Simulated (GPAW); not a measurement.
A computed Se K-edge spectrum of one site in a crystal of Se and Ta. Method: GPAW, LDA, excited-electron core hole (neutral cell) in a small cell, dipole transitions, broadening that rises with energy, without spin-orbit coupling.

Energy from the lowest empty level; intensity scaled to a mean of 1 over the first 20 eV:

```csv
E (eV),intensity
-2.0,0.02
-1.4,0.07
-0.8,0.19
-0.2,0.41
0.4,0.65
1.0,0.82
1.6,0.89
2.2,0.93
2.8,1.03
3.4,1.15
4.0,1.17
4.6,1.09
5.2,1.02
5.8,0.99
6.4,0.98
7.0,1.00
7.6,1.08
8.2,1.19
8.8,1.30
9.4,1.38
10.0,1.41
10.6,1.41
11.2,1.34
11.8,1.21
12.4,1.06
13.0,0.92
13.6,0.84
14.2,0.81
14.8,0.82
15.4,0.83
16.0,0.83
16.6,0.82
17.2,0.80
17.8,0.79
18.4,0.79
19.0,0.81
19.6,0.83
20.2,0.85
20.8,0.87
21.4,0.89
22.0,0.89
22.6,0.88
23.2,0.86
23.8,0.85
24.4,0.84
25.0,0.85
25.6,0.88
26.2,0.91
26.8,0.93
27.4,0.95
28.0,0.96
28.6,0.97
29.2,0.98
29.8,1.00
30.4,1.02
31.0,1.04
31.6,1.06
```

The database entry behind the starting cell has ideal inner coordinates that were not refined, so it need not match the best structure at ambient conditions.

**Question.** Which coordination does this site have?

A K edge sees empty p states; the first features are Se p mixed into the empty d states of the Ta neighbours, and the broad ones above probably into the cations' higher empty bands. It is atom 2 of TaSe2 (R-3m), with 3 Ta at 2.55 Å (pyramidal, site symmetry 3m). Its main maxima below 30 eV lie at 3.8 eV (1.17), 10.2 eV (1.42) and 21.8 eV (0.89). A near-edge spectrum doesn't fix the structure by itself; it is matched against candidates. The script folds with a Gaussian, whereas the core hole's own line is a Lorentzian, so the onset is too steep and the first peak too high. The primitive cell holds an odd number of electrons, so a spin-paired run has to come out metallic; that is right for a metal, but some such compounds are magnetic or distorted insulators. The holes are only 6.0 Å apart, so the shape is probably not converged with cell size; no larger cell was run here. The structure is a published determination, not relaxed.

Run times and hardware (GPAW, LDA, TaSe2, cutoff 430 eV), all on 4 MPI ranks of AMD EPYC 9R14 (Zen 4), shared host:

| run | atoms | k-mesh | spectrum's k-mesh | empty bands | core hole | wall time |
| --- | --- | --- | --- | --- | --- | --- |
| SCF | 3 | 8×8×8 | – | – | – | 37 s |
| core-level spectrum | 9 | 4×4×3 | 4×4×4 | 135 | XCH | 79 s |

[Banner, clock and machine lines of the logs are left out without a mark of their own.]

[Logs are printed without paths, hosts, clocks, repeated set-up lines and the standing remarks that a program may print on its own settings, such as how far it seeks lower states.]

[Hosts, paths, dates, database ids (printed as entryN), source tags and the programs' standing remarks are cut or masked in the printed files.]

[Lists of maxima count a maximum above −3 eV only where it reaches 4 % of the highest in the window and stands out from its surroundings by 2 % of it (1.5 % where it reaches 55 %); shoulders and weaker maxima are passed over, and of the rest the first, up to two pre-edge ones and the few strongest are named.]
